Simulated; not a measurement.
# The self-interstitial B_i (4-fold void) in BP (F-43m) at charge +1, part 2 of 2

How does the lattice of BP (F-43m) respond to B_i (4-fold void) at charge +1, and which states lie at the filling edge? The model is a cell of 54 host atoms with 1 B put in.

Plane-wave PAW DFT, r2SCAN; relaxation and single points of a defect supercell at fixed charge in a uniform background.

So far: The starting structure; Relaxation, r2SCAN.

## (3) Levels and charges at this geometry

Level of this step: plane-wave PAW DFT, r2SCAN; single point of a charged defect supercell on the structure relaxed with r2SCAN.

This run also reports how far each state near the gap is spread.

qp1.point/input.yaml reads:

```yaml
crystal:
  checkpoint: "../qp1.relax.run"
  host: checkpoint
total_charge: 1
basis:
  ecutwfc: 500
  xc_grid: 2
hamiltonian:
  xc: r2scan
kpoints:
  mp_grid: { grid: [2, 2, 2], shift: [0.5, 0.5, 0.5] }
scf:
  occupations: { method: fixed }
  max_iter: 100
output:
  forces: true
  eigenvalues: true
  charged_corrections:
    epsilon: 9.31
    static_epsilon: 9.42
    defect_position: [0.75, 0.083333, 0.75]
  eigenstates: { localisation: true }
  populations: true
  band_densities: [{ bands: [v1, v1] }, { bands: [c1, c1] }]
  write_density: true
  write_potential: true
  volumetric_format: npy
  elf: true
checkpoint:
  read: "../qp1.relax.run"
  write: "../qp1.point.run"
  compress: false
  write_wavefunctions: false
  write_every: 100000
```

Command:

```console
$ dft run input.yaml --threads 4 --pin off --max-ram 7536MiB --backend cpu --events-out ev --progress --plain --runs-dir out
```

Numbers of over 12 decimals in the logs are rounded to 6 here.

The log of the run:

```text
[...]
crystal.checkpoint: the structure is that of <dir>, a `relax` run, at its step 6: its result, under r2scan at a charge of 1 e; 55 atoms read, 0 with a starting moment; crystal.structure_sha256 for this input is
[...]
Crystal: 55 atoms, lattice volume = 630.197 Å³
Basis set: ecut = 500 eV, 16049 PW (Γ), exchange–correlation on 144×144×144 points (8 copies of the dense FFT grid, shifted against one another)
Bands: 164, of which v1, the nominal top of the filled ones, is band 109 counted from 1 (108 counted from 0)
Symmetry: 1 space group operations
[...]
k-points: 4 of 8 (time reversal used)
[...]
SCF iter   1: F=—  HF=-24910.614342 eV  |F-HF|=—  |Δ(HF+E_count)|=         —  Δρ=1.77e-6  dr2=1.75e-8  dr2_τ=2.23e-10  ethr=2.54e-11  ⟨swp⟩=3.0  Hψ=1528  notcnv=0
[...]
SCF iter   2: F=-24910.614342 eV  HF=-24910.614342 eV  |F-HF|=2.77e-9  |Δ(HF+E_count)|=   4.58e-9  Δρ=1.13e-6  dr2=7.22e-9  dr2_τ=8.37e-11  ethr=8.04e-12  ⟨swp⟩=8.2  Hψ=3041  notcnv=0
SCF 1 converged in 2 iterations: F = -24910.614342 eV  dr2 = 7.22e-9
[...]
SCF converged after 2 iterations
Free energy (F): -24910.614342 eV
[...]
Internal energy: -24910.614342 eV  (E = F + TS)
E sigma→0 (E₀):  -24910.614342 eV
Fermi energy:    9.980362 eV
[...]
--- Forces (eV/Å), atoms counted from 1 ---
  atom   1  B      0.00153785    -0.00108690    -0.00276758
  atom   2  P      0.00159600     0.00063687     0.00716729
  [... 2 atoms left out ...]
  atom   5  B      0.00393051    -0.00680667    -0.00918327
  [... 16 atoms left out ...]
  atom  22  P     -0.00263922     0.00249896     0.01187290
  [... 1 atom left out ...]
  atom  24  P      0.00092914     0.00907998     0.01983821
  [... 11 atoms left out ...]
  atom  36  P     -0.00807634     0.00656375     0.00558420
  atom  37  B     -0.00125789    -0.00532290    -0.00694250
  [... 3 atoms left out ...]
  atom  41  B      0.00103528    -0.00460837    -0.00824446
  [... 5 atoms left out ...]
  atom  47  B     -0.00460749     0.00008342    -0.01339858
  [... 4 atoms left out ...]
  atom  52  P     -0.00025989     0.00450572     0.00090478
  [... 1 atom left out ...]
  atom  54  P      0.00158044     0.00371401     0.00832574
  atom  55  B      0.00291121    -0.00656138    -0.00276911
  max |Σ_I F_I| component: 8.99e-4 eV/Å
--- Charged-cell corrections in eV (Makov–Payne, q = +1.000 e, ε = 9.310 of the electrons, 9.420 with the ions) ---
[...]
E_corr1          = +0.260527  (monopole, q²α_M/2εL)
  F Makov-Payne    = n/a  (the rows are of the electrons' constant alone; dft place-levels tells what screens the charge)
[...]
--- Band table (eV) ---
[...]
[... further k-points left out ...]
--- Löwdin populations: 55 sites ---
  site symbol       q [e]
     0      B      3.6844
     1      P      4.2226
  [... 2 atoms left out ...]
     4      B      3.6278
  [... 16 atoms left out ...]
    21      P      4.1621
  [... 1 atom left out ...]
    23      P      4.1568
  [... 11 atoms left out ...]
    35      P      4.1618
    36      B      3.6286
  [... 3 atoms left out ...]
    40      B      3.6255
  [... 5 atoms left out ...]
    46      B      3.6284
  [... 4 atoms left out ...]
    51      P      4.1608
  [... 1 atom left out ...]
    53      P      4.1554
    54      B      3.0830
  spilling = 0.008908 (of n_electrons = 218.000000)
--- Band densities, each state counted as filled ---
  window                                       electrons  max residual (eV)  cut levels
  bands: [v1, v1]                               2.000000             2.6e-9           0
  bands: [c1, c1]                               2.000000             1.5e-4           0
```

Wall time 22 s (4 threads of Arm Neoverse V2, shared host); peak memory 2.6 GiB; 86 s of CPU time.

States next to the filling edge at the first k-point, on the run's own zero (eigenstates.tsv). The participation number counts the atoms that a state is spread over, of 55; bands count from 0.

| spin | band | energy (eV) | occupation | participation | largest share on | share |
| --- | --- | --- | --- | --- | --- | --- |
| both | 103 | 8.158 | 2.00 | 53.3 | B43 | 0.02 |
| both | 104 | 8.161 | 2.00 | 53.3 | B11 | 0.02 |
| both | 105 | 8.343 | 2.00 | 53.3 | B41 | 0.02 |
| both | 106 | 9.119 | 2.00 | 53.4 | B15 | 0.02 |
| both | 107 | 9.122 | 2.00 | 53.5 | B31 | 0.02 |
| both | 108 | 9.335 | 2.00 | 15.4 | B55 | 0.21 |
| both | 109 | 11.052 | 0.00 | 25.8 | B55 | 0.12 |
| both | 110 | 11.115 | 0.00 | 50.6 | P54 | 0.04 |
| both | 111 | 11.118 | 0.00 | 50.8 | P24 | 0.05 |
| both | 112 | 11.302 | 0.00 | 47.3 | B55 | 0.04 |
| both | 113 | 11.444 | 0.00 | 36.7 | B55 | 0.07 |

Under r2SCAN at the first k-point of a 2×2×2 shifted mesh, the highest filled state is spread over 15 of 55 atoms, and the lowest empty one, 1.72 eV above it, is spread over 26 of 55 atoms.

Löwdin populations of the atoms near the centre, and their excess over far atoms of the same element, which can also hold differences between inequivalent host sites (the log counts sites from 0):

| atom | distance from the centre (Å) | electrons | excess |
| --- | --- | --- | --- |
| B55 | 0.01 | 3.083 | -0.597 |
| B41 | 1.91 | 3.625 | -0.054 |
| B37 | 1.92 | 3.629 | -0.051 |
| B47 | 1.93 | 3.628 | -0.051 |
| B5 | 1.93 | 3.628 | -0.052 |
| P36 | 2.33 | 4.162 | -0.065 |
| P24 | 2.33 | 4.157 | -0.070 |
| P54 | 2.34 | 4.155 | -0.072 |

Smooth density of the highest filled band in the ac plane at fractional y = 0.083, through the centre, with atoms of B within 0.45 Å of it.

Ten steps, logarithmic in the rise over the least value, from '_' (0.00 Å⁻³) to '@' (0.13 Å⁻³), each cell a mean:
```
__......________________..::--====++====--::..________
______....______________..::::::::..::::::::::..______
________..______________..::::....==++++--....::..____
________________________..::::..--##%%%%%%**--..::..__
________________________..::--..==##@@@@@@@@**--..::::
::______________________..::--::::##@@@@@@@@@@**::::--
--..______________..______..--==::==%%@@@@@@@@##--::==
==--..____....____....______::====--++%%@@@@@@##==::==
++--..__......____........____::====--==**####**--::++
++==::........________..........--====--::------..::==
==--::..::::..____________..::....::--==--::::..::--==
--::....::::..______________..::..__..::------::::::--
..........::..________________....______..::::::::....
______........__________________....__________________
________......__________________......________________
__________________..______________......______________
______________________________________________________
______________________________________________________
............________........::........________________
__............______......::::::....____________..____
____..........________......::::..________________..__
______........____________..........________________..
..______......__________....::------::..____________..
....______....__________..::--==++++==--::..__________
```
Columns run along a (9.6 Å), rows up along c (9.6 Å). Atoms in or near the plane, at fractional coordinates: B at (0.75, 0.75).

Smooth density of the lowest empty band in the ac plane at fractional y = 0.083, through the centre, with atoms of B within 0.45 Å of it.

Ten steps, logarithmic in the rise over the least value, from '_' (0.000 Å⁻³) to '@' (0.068 Å⁻³), each cell a mean:
```
==--::::::::::::--====--::......::--======----::..::--
--------------::::--====------------============--::::
..::----====--::..::--========--========++++++++==--..
....::--======--....::--==========++++********++++==::
....::----====--......----========**##**####**++++==--
--::::::--------::....::----====++##%%@@##%%##**++====
==--::::::--------::::::::--==++++##%%@@@@##**++======
====::::::::----------::::..--++****##%%@@%%**++======
====--::::..::::--====----::::==++****####**++++==----
--====----::::..::--======----::==++**++++========--::
..::--------::....::----======--::--==++========--::..
__..::----==--::....::----======--..::--==========::..
____..::------::..__..::----====--::..::----======--..
..____..::------::..__..::::--====--::::::::--====--::
::..______..::----::........::--====--::....::----==--
--::..______::------::..____..::--==--::........::--==
----::..____..::------::........::------::::......::--
::----::::::....::::------::::....::--------------::::
::::--------::......::--------::::::::----======----::
....::--====--::____..::----==--::..::::--========--::
......::------::..____..::--------::..::::----====--::
........::----::..______..::--------::::::::::------::
::........::::--::::..____....--====--::::....::------
--::......::::------::..______..--======--::....::--==
```
Columns run along a (9.6 Å), rows up along c (9.6 Å). Atoms in or near the plane, at fractional coordinates: B at (0.75, 0.75).

Electrostatic potential energy in the ac plane at fractional y = 0.083, through the centre, with atoms of B within 0.45 Å of it. With pseudopotentials it is smooth inside the atoms' cores, unlike the true potential.

Ten even steps from '_' (-7 eV) to '@' (13 eV), each cell a mean:
```
::**%%@@@@@@##--__::##@@@@@@%%##--__::**%%@@@@@@##--__
--**%%@@@@@@%%##====**%%@@@@%%%%**--::++%%%%%%@@%%##==
####%%%%%%%%%%%%%%####%%%%%%%%%%%%**++**##%%%%%%%%%%%%
@@@@@@@@%%%%%%@@@@@@@@@@@@%%%%%%%%**==--++##%%%%%%@@@@
@@@@@@@@@@@@%%@@@@@@@@@@@@@@%%%%%%**..____::**%%%%@@@@
@@@@@@@@@@@@%%%%@@@@@@@@@@@@@@%%%%**..______--##%%%%@@
%%@@@@@@@@%%######%%@@@@@@@@%%##****==..______++****##
**%%@@@@@@%%**----**%%@@@@@@%%**--::==++::__..++++::::
::##%%@@@@@@##--__::##@@@@@@@@##--__..++##****##**::__
--**%%@@@@@@%%##====**%%@@@@@@%%##==--++##%%%%%%%%**--
####%%%%%%%%%%%%%%####%%%%%%%%%%%%%%####%%%%%%%%%%%%##
@@@@@@@@%%%%%%@@@@@@@@@@@@%%%%%%@@@@@@@@@@@@%%%%%%@@@@
@@@@@@@@@@@@%%@@@@@@@@@@@@@@@@%%@@@@@@@@@@@@@@%%%%@@@@
@@@@@@@@@@@@%%%%@@@@@@@@@@@@@@%%%%@@@@@@@@@@@@@@%%%%@@
%%@@@@@@@@%%######%%@@@@@@@@%%######%%@@@@@@@@%%######
**%%@@@@@@%%**----**%%@@@@@@%%**----**%%@@@@@@%%**==--
::##%%@@@@@@##--__::##@@@@@@@@##--__::##%%@@@@@@##--__
--**%%@@@@@@%%##==--**%%@@@@@@%%##====**%%@@@@@@%%**==
####%%%%%%%%%%%%%%####%%%%%%%%%%%%%%####%%@@%%%%%%%%##
@@@@@@@@%%%%%%@@@@@@@@@@@@%%%%%%@@@@@@@@@@@@%%%%%%@@@@
@@@@@@@@@@@@%%@@@@@@@@@@@@@@@@%%@@@@@@@@@@@@@@@@%%@@@@
@@@@@@@@@@@@%%%%@@@@@@@@@@@@@@%%%%@@@@@@@@@@@@@@%%%%@@
%%@@@@@@@@%%##**##%%@@@@@@@@%%######%%@@@@@@@@%%##**##
**%%@@@@@@%%**----**%%@@@@@@%%**----**%%@@@@@@%%**--::
```
Columns run along a (9.6 Å; values clipped at the 3rd and 97th percentile), rows up along c (9.6 Å). Atoms in or near the plane, at fractional coordinates: B at (0.75, 0.75).

From the caveats of place-levels on the r2SCAN run of this state at a 2×2×2 shifted mesh, each cut to its opening words:

- charge +1: it parts from the run at its places by a charge that spreads by about 2.3 Å along one vector (1.4 Å or more is wide), by its potential at epsilon 9.31, taken [...]

## (4) Results

```json
{
  "charge": "+1",
  "total moment": "none, the run has no spin polarisation",
  "energy gained in the first finished relaxation of this state as set up": "1.84 eV, from the start as set up",
  "largest displacement from the places given at the start": "0.07 Å",
  "neighbours of B55": "B 1.92, B 1.92, B 1.92, B 1.93, P 2.33, P 2.33, P 2.34, P 2.34, P 2.34, P 2.34 Å",
  "highest filled state at the first k-point": "spread over 15 of 55 atoms",
  "lowest empty state at the first k-point": "1.72 eV above it, spread over 26 of 55 atoms"
}
```

What this shows: At charge +1 the cell relaxes by 1.84 eV from its start (a figure that depends in part on that start) in its first finished relaxation; after the last one (r2SCAN) atoms stand up to 0.07 Å from the places given at the start; at the first k-point the highest filled state is spread over 15 of 55 atoms and the lowest empty one lies 1.72 eV above it. place-levels (r2SCAN) holds charge +1 at 0 μB, and puts (+2/+1) at 0.00 eV (with band filling) and (+1/0) at 0.55 eV above the valence top, with a gap of 1.41 eV. The energy fell by 1.837 eV from the randomly displaced start; against the sites as typed, P52 ends farthest off, by 0.07 Å, once the mean shift is taken out. Against a neutral run at the same places, place-levels reads the difference in charge as wide (2.33 Å where it is widest against the cell, wide from 1.36 Å); the carrier so read can be that of either run. What this leaves open: r2SCAN makes the gap too small and tends to spread out bound carriers.

[Logs are printed without paths, hosts, clocks, repeated set-up lines and the standing remarks that a program may print on its own settings, such as how far it seeks lower states.]

[Hosts, paths, dates, database ids (printed as entryN), source tags and the programs' standing remarks are cut or masked in the printed files.]

[A defect's name tells the site on which it was built; relaxed atoms can leave that site.]

[For some hosts the program warned that the k-mesh of the response run may be too coarse for force constants and the static dielectric constant; such warnings are not shown here.]
